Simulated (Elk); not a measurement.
## KMnF3: moments or none

Aim: find out whether KMnF3 carries moments when they start parallel, and what they gain.

Main program and level: Elk 11.2.3 (patched build); PBE with U = 3.30 eV, J = 0.90 eV on Mn d; all-electron APW+lo, Dirac cores, scalar-relativistic bands.

### 1. Starting point

Symmetry: Pm-3m, No. 221, cubic system. Conventional cell: a = 4.189 Å, b = 4.189 Å, c = 4.189 Å, α = 90.00°, β = 90.00°, γ = 90.00°. K has 12 F at 2.96 Å nearest. Nearest to Mn lie 6 F at 2.09 Å. F has 2 Mn at 2.09 Å and 4 K at 2.96 Å nearest. Farther neighbours and most contacts between anions are not listed.

### 2. Start 1: ferro +

Parallel moments need no larger cell; this start tests for a ferromagnetic state only. A Hubbard U of customary size acts on the open shell; it was not fitted to this crystal.

The last three numbers of an atom's line are a seed field in its sphere. It points against the wanted moment and shrinks by the factor reducebf each loop.

The input, elk.in:

```
tasks
  0

xctype
  20

rgkmax
  7.0

nempty
  12

swidth
  0.003

reducebf
  0.6

epsengy
  1e-05

maxscl
  100

lmaxi
  3

spinpol
  .true.

sppath
  './'

avec
  7.91662965389 0.00000000000 0.00000000000
  0.00000000000 7.91662965389 0.00000000000
  0.00000000000 0.00000000000 7.91662965389

atoms
  3
  'K.in'
  1
  0.5000000000 0.5000000000 0.5000000000   0.000000 0.000000 0.000000
  'Mn.in'
  1
  0.0000000000 0.0000000000 0.0000000000   0.000000 0.000000 -0.450000
  'F.in'
  3
  0.5000000000 0.0000000000 0.0000000000   0.000000 0.000000 0.000000
  0.0000000000 0.5000000000 0.0000000000   0.000000 0.000000 0.000000
  0.0000000000 0.0000000000 0.5000000000   0.000000 0.000000 0.000000

ngridk
  6 6 6

dft+u
  1 1
  2 2 0.121273 0.033074
```

The run is started by

```console
> OMP_NUM_THREADS=2 elk
```

Numbers of over 12 decimals in the logs are rounded to 6 here.

What it wrote:

```text
Warning(gndstate): forces or DFT+U at lmaxo under 8 : 6
  [figures from our tests cut]: type lmaxo 8 and lmaxapw 10

--- INFO.OUT ---
┌─────────────────────────┐
│ Elk code version 11.2.3 │
└─────────────────────────┘

All units are atomic (Hartree, Bohr, etc.)

┌─────────────────────────────────────────────────┐
│ Ground-state run starting from atomic densities │
└─────────────────────────────────────────────────┘

Lattice vectors :
   7.916629654       0.000000000       0.000000000
   0.000000000       7.916629654       0.000000000
   0.000000000       0.000000000       7.916629654

Reciprocal lattice vectors :
  0.7936692231       0.000000000       0.000000000
   0.000000000      0.7936692231       0.000000000
   0.000000000       0.000000000      0.7936692231

Unit cell volume      :    496.1591288
Brillouin zone volume :   0.4999408436

Muffin-tin inner radius fraction :   0.1000000000E-01

Nuclei treated as point charges

Species : 1 (K)
 parameters loaded from : K.in
 name : potassium
 nuclear charge    :   -19.00000000
 electronic charge :    19.00000000
 atomic mass :    71271.84090
 muffin-tin radius :    2.400000000
 number of radial points in muffin-tin :    993
 inner part over the whole radius :   0.9891652203E-02
 number on inner part of muffin-tin    :    697
 approximate nuclear radius :   0.6514746337E-04
 number of mesh points to nuclear radius :    319
 atomic positions (lattice), magnetic fields (Cartesian) :
  1 :   0.00000000  0.00000000  0.00000000    0.00000000  0.00000000  0.00000000

Species : 2 (Mn)
 parameters loaded from : Mn.in
 name : manganese
 nuclear charge    :   -25.00000000
 electronic charge :    25.00000000
 atomic mass :    100145.9370
 muffin-tin radius :    2.131808087
 number of radial points in muffin-tin :    993
 inner part over the whole radius :   0.9991345988E-02
 number on inner part of muffin-tin    :    698
 approximate nuclear radius :   0.7074591925E-04
 number of mesh points to nuclear radius :    332
 atomic positions (lattice), magnetic fields (Cartesian) :
  1 :   0.50000000  0.50000000  0.50000000    0.00000000  0.00000000 -0.45000000

Species : 3 (F)
 parameters loaded from : F.in
 name : fluorine
 nuclear charge    :   -9.000000000
 electronic charge :    9.000000000
 atomic mass :    34631.97045
 muffin-tin radius :    1.776506740
 number of radial points in muffin-tin :    593
 inner part over the whole radius :   0.9817070410E-02
 number on inner part of muffin-tin    :    408
 approximate nuclear radius :   0.5278478738E-04
 number of mesh points to nuclear radius :    176
 atomic positions (lattice), magnetic fields (Cartesian) :
  1 :   0.00000000  0.50000000  0.50000000    0.00000000  0.00000000  0.00000000
  2 :   0.50000000  0.00000000  0.50000000    0.00000000  0.00000000  0.00000000
  3 :   0.50000000  0.50000000  0.00000000    0.00000000  0.00000000  0.00000000

Total number of atoms per unit cell :    5
Total muffin-tin volume :    168.9425637
 ratio of muffin-tin to unit cell volume :   0.3405007666

Spin treatment :
 spin-polarised
 global magnetic field (Cartesian) :    0.000000000       0.000000000       0.000000000
 collinear magnetisation in z-direction

Number of Bravais lattice symmetries :   48
Number of crystal symmetries         :   48
Crystal has inversion symmetry
Real symmetric eigensolver will be used

k-point grid :      6     6     6
k-point offset :    0.000000000       0.000000000       0.000000000
k-point set is reduced with full crystal symmetry group
Total number of k-points :       20

Muffin-tin radius times maximum |G+k| :    7.000000000
 using average radius
Maximum |G+k| for APW functions       :    3.549217602
Maximum (1/2)|G+k|²                   :    6.298472792
Maximum |G| for potential and density :    12.00000000
Constant for pseudocharge density :    7
 order of it for each species :   14  14  14
 order of it for pair densities of each species (exact exchange by exxq0 0: 14) :   14  11   7
Radial integration step length :    1

G-vector grid sizes :     32    32    32
Number of G-vectors :    14411

Maximum angular momentum used for
 APW functions            :    8
 outer part of muffin-tin :    6
 inner part of muffin-tin :    3

Total nuclear charge    :   -71.00000000
Total core charge       :    26.00000000
Total valence charge    :    45.00000000
Total excess charge     :    0.000000000
Total electronic charge :    71.00000000

Effective Wigner radius, rₛ :    1.186018171

Number of empty states         :     60
Total number of valence states :    166
Total number of core states    :     26

Third-order local-orbitals added for an l without core states : T
Total number of local-orbitals :     64

Exchange-correlation functional :     20     0     0
 Perdew-Burke-Ernzerhof, Phys. Rev. Lett. 77, 3865 (1996)
 gradient requirement :    1
 generalised gradient approximation (GGA)

DFT+U calculation
 fully localised limit (FLL)
 see Phys. Rev. B 52, R5467 (1995)
 species : 2 (Mn), l = 2, U =   0.12127300, J =   0.03307400

Smearing type :    3
 Fermi-Dirac
Smearing width :   0.3000000000E-02
Effective electronic temperature (K) :    947.3250744

Mixing type :    3
 Broyden mixing, J. Phys. A: Math. Gen. 17, L317 (1984)

Kohn-Sham potential initialised from atomic data

┌──────────────────────────────┐
│ Self-consistent loop started │
└──────────────────────────────┘

┌─────────────────┐
│ Loop number : 1 │
└─────────────────┘

Energies :
 Fermi                       :     0.27690892479814E-01
 sum of occupied eigenvalues :     -1183.6050609745
 electron kinetic            :      2083.2201094212
 core electron kinetic       :      1849.1092413917
 Coulomb                     :     -4026.7071661185
 Coulomb potential           :     -3101.9852414714
 nuclear-nuclear             :     -332.15896609180
 electron-nuclear            :     -4296.8126473097
 Hartree                     :      602.26444728294
 Madelung                    :     -2475.7145453828
 xc potential                :     -164.62085811484
 xc effective B-field        :    -0.387932
 external B-field            :      0.000000
 exchange                    :     -114.93066085544
 correlation                 :     -2.790773
 DFT+U                       :     0.182682
 electron entropic           :    -0.10058586656499E-02
 total energy                :     -2061.0268142434
 (external B-field energy excluded from total)

Density of states at Fermi energy :    29.61561292
 (states/Hartree/unit cell)

Estimated indirect band gap :   0.8976431690E-04
 from k-point 10 to k-point 20
Estimated direct band gap   :   0.1845306580E-01
 at k-point 10

Charges :
 core                        :    26.00000000
[...]
atom 3                    :   0.7690067909E-01
 total in muffin-tins        :    4.580213122
 total moment                :    4.884394605

┌─────────────────┐
│ Loop number : 2 │
└─────────────────┘

Energies :
 Fermi                       :     0.32353144391989E-01
 sum of occupied eigenvalues :     -1183.6501455519
 electron kinetic            :      2077.0395493002
 core electron kinetic       :      1845.8401379247
 Coulomb                     :     -4026.9656445360
 Coulomb potential           :     -3101.7785582094
 nuclear-nuclear             :     -332.15896609180
 electron-nuclear            :     -4297.5373385173
 Hartree                     :      602.73066007308
 Madelung                    :     -2476.0763654313
 xc potential                :     -158.54532546116
 xc effective B-field        :    -0.415946
 external B-field            :      0.000000
 exchange                    :     -114.98322853877
 correlation                 :     -2.789478
 DFT+U                       :     0.188839
 electron entropic           :    -0.14483845899954E-06
 total energy                :     -2067.5099628532
 (external B-field energy excluded from total)

Density of states at Fermi energy :   0.1222405027E-02
 (states/Hartree/unit cell)

Estimated indirect band gap :   0.6694584340E-01
 from k-point 20 to k-point 1
Estimated direct band gap   :   0.8259120825E-01
 at k-point 10

Charges :
 core                        :    26.00000000
 valence                     :    45.00000000
 interstitial                :    4.015063162
 muffin-tins (core leakage)
  species : 1 (K)
   atom 1                    :    17.51744646     ( -0.1025220051E-06)
  species : 2 (Mn)
   atom 1                    :    22.99011225     ( -0.2178038034E-06)
  species : 3 (F)
   atom 1                    :    8.825792709     ( -0.2854901036E-06)
   atom 2                    :    8.825792709     ( -0.2854901036E-06)
   atom 3                    :    8.825792709     ( -0.2854901036E-06)
 total in muffin-tins        :    66.98493684
 total calculated charge     :    70.99970423
 total charge                :    71.00000000
 error                       :   0.2957724739E-03

Moments :
 interstitial                :   0.2934409282
 muffin-tins
  species : 1 (K)
   atom 1                    :   0.1288571059E-02
  species : 2 (Mn)
   atom 1                    :    4.497763813
  species : 3 (F)
   atom 1                    :   0.6914411858E-01
   atom 2                    :   0.6914411858E-01
   atom 3                    :   0.6914411858E-01
 total in muffin-tins        :    4.706484740
 total moment                :    4.999925668

RMS change in Kohn-Sham potential (target) :    3.188397458     (  0.1000000000E-05)
Absolute change in total energy (target)   :    6.483148610     (  0.1000000000E-04)

[... loops 3 to 18 left out ...]

┌──────────────────┐
│ Loop number : 19 │
└──────────────────┘

Energies :
 Fermi                       :     0.162520
 sum of occupied eigenvalues :     -1173.8965110085
 electron kinetic            :      2079.0702096439
 core electron kinetic       :      1848.8574700708
 Coulomb                     :     -4022.7036310906
 Coulomb potential           :     -3101.3171164836
 nuclear-nuclear             :     -332.15896609180
 electron-nuclear            :     -4289.3703350276
 Hartree                     :      598.82567002880
 Madelung                    :     -2472.0450728488
 xc potential                :     -151.23344497387
 xc effective B-field        :    -0.416158
 external B-field            :      0.000000
 exchange                    :     -114.41362716741
 correlation                 :     -2.787699
 DFT+U                       :     0.189962
 electron entropic           :    -0.97550979509094E-08
 total energy                :     -2060.6447858041
 (external B-field energy excluded from total)

Density of states at Fermi energy :   0.8172217169E-04
 (states/Hartree/unit cell)

Estimated indirect band gap :   0.7201408930E-01
 from k-point 20 to k-point 1
Estimated direct band gap   :   0.1378592694
 at k-point 10

Charges :
 core                        :    26.00000000
 valence                     :    45.00000000
 interstitial                :    4.398044392
 muffin-tins (core leakage)
  species : 1 (K)
   atom 1                    :    17.59088428     ( -0.1017793263E-06)
  species : 2 (Mn)
   atom 1                    :    23.05055751     ( -0.2178015315E-06)
  species : 3 (F)
   atom 1                    :    8.653504609     ( -0.2854672365E-06)
   atom 2                    :    8.653504609     ( -0.2854672365E-06)
   atom 3                    :    8.653504609     ( -0.2854672365E-06)
 total in muffin-tins        :    66.60195561
 total calculated charge     :    70.99971713
 total charge                :    71.00000000
 error                       :   0.2828695630E-03

Moments :
 interstitial                :   0.2934477810
 muffin-tins
  species : 1 (K)
   atom 1                    :   0.3608949239E-03
  species : 2 (Mn)
   atom 1                    :    4.517704278
  species : 3 (F)
   atom 1                    :   0.6280441645E-01
   atom 2                    :   0.6280441645E-01
   atom 3                    :   0.6280441645E-01
 total in muffin-tins        :    4.706478423
 total moment                :    4.999926204

RMS change in Kohn-Sham potential (target) :   0.7375020823E-07 (  0.1000000000E-05)
Absolute change in total energy (target)   :   0.5894305104E-05 (  0.1000000000E-04)

Convergence targets achieved

┌──────────────────┐
│ Loop number : 20 │
└──────────────────┘

Energies :
 Fermi                       :     0.162520
 sum of occupied eigenvalues :     -1173.8965105192
 electron kinetic            :      2079.0702103541
 core electron kinetic       :      1848.8574702204
 Coulomb                     :     -4022.7036313504
 Coulomb potential           :     -3101.3171167542
 nuclear-nuclear             :     -332.15896609180
 electron-nuclear            :     -4289.3703352558
 Hartree                     :      598.82566999718
 Madelung                    :     -2472.0450729733
 xc potential                :     -151.23344553832
 xc effective B-field        :    -0.416158
 external B-field            :      0.000000
 exchange                    :     -114.41362713185
 correlation                 :     -2.787699
 DFT+U                       :     0.189962
 electron entropic           :    -0.97551826518776E-08
 total energy                :     -2060.6447853240
 (external B-field energy excluded from total)

Density of states at Fermi energy :   0.8172293551E-04
 (states/Hartree/unit cell)

Estimated indirect band gap :   0.7201402810E-01
 from k-point 20 to k-point 1
Estimated direct band gap   :   0.1378590377
 at k-point 10

Charges :
 core                        :    26.00000000
 valence                     :    45.00000000
 interstitial                :    4.398044397
 muffin-tins (core leakage)
  species : 1 (K)
   atom 1                    :    17.59088427     ( -0.1017794631E-06)
  species : 2 (Mn)
   atom 1                    :    23.05055752     ( -0.2178009719E-06)
  species : 3 (F)
   atom 1                    :    8.653504604     ( -0.2854670922E-06)
   atom 2                    :    8.653504604     ( -0.2854670922E-06)
   atom 3                    :    8.653504604     ( -0.2854670922E-06)
 total in muffin-tins        :    66.60195560
 total calculated charge     :    70.99971713
 total charge                :    71.00000000
 error                       :   0.2828695719E-03

Moments :
 interstitial                :   0.2934476137
 muffin-tins
  species : 1 (K)
   atom 1                    :   0.3608860163E-03
  species : 2 (Mn)
   atom 1                    :    4.517704066
  species : 3 (F)
   atom 1                    :   0.6280454609E-01
   atom 2                    :   0.6280454609E-01
   atom 3                    :   0.6280454609E-01
 total in muffin-tins        :    4.706478590
 total moment                :    4.999926204

┌──────────────────────────────┐
│ Self-consistent loop stopped │
└──────────────────────────────┘

Warning : forces or DFT+U at lmaxo under 8 : 6

Wrote STATE.OUT
```

The job ended after 13 min (2 threads of Intel Xeon Platinum 8488C (Sapphire Rapids), shared host; peak memory 0.21 GiB; 25 min of CPU time).

Spin moment in the muffin-tin sphere by atom:

| atom | spin moment in the muffin-tin sphere (μB) |
| --- | --- |
| K1 | 0.00 |
| Mn2 | 4.52 |
| F3 | 0.06 |
| F4 | 0.06 |
| F5 | 0.06 |

Numbers from this step:

* density of states at the Fermi level: 3.00e-6 states/eV/cell
* moment between the spheres: 0.2934 μB
* magnetization: 5.000 μB
* final state: ferromagnetic

After 20 cycles the largest moment stands at 4.52 μB.

[end of part 1 of 2]

[Logs and program files are shortened in this print: banners, set-up blocks, solver, clock and traceback lines can be left out without a mark of their own.]

[Logs are printed without paths, hosts, clocks, repeated set-up lines and the standing remarks that a program may print on its own settings, such as how far it seeks lower states.]

[Hosts, paths, dates, database ids (printed as entryN), source tags and the programs' standing remarks are cut or masked in the printed files.]

[Where a cell is said to come from a database of computed structures, the database is the Materials Project.]
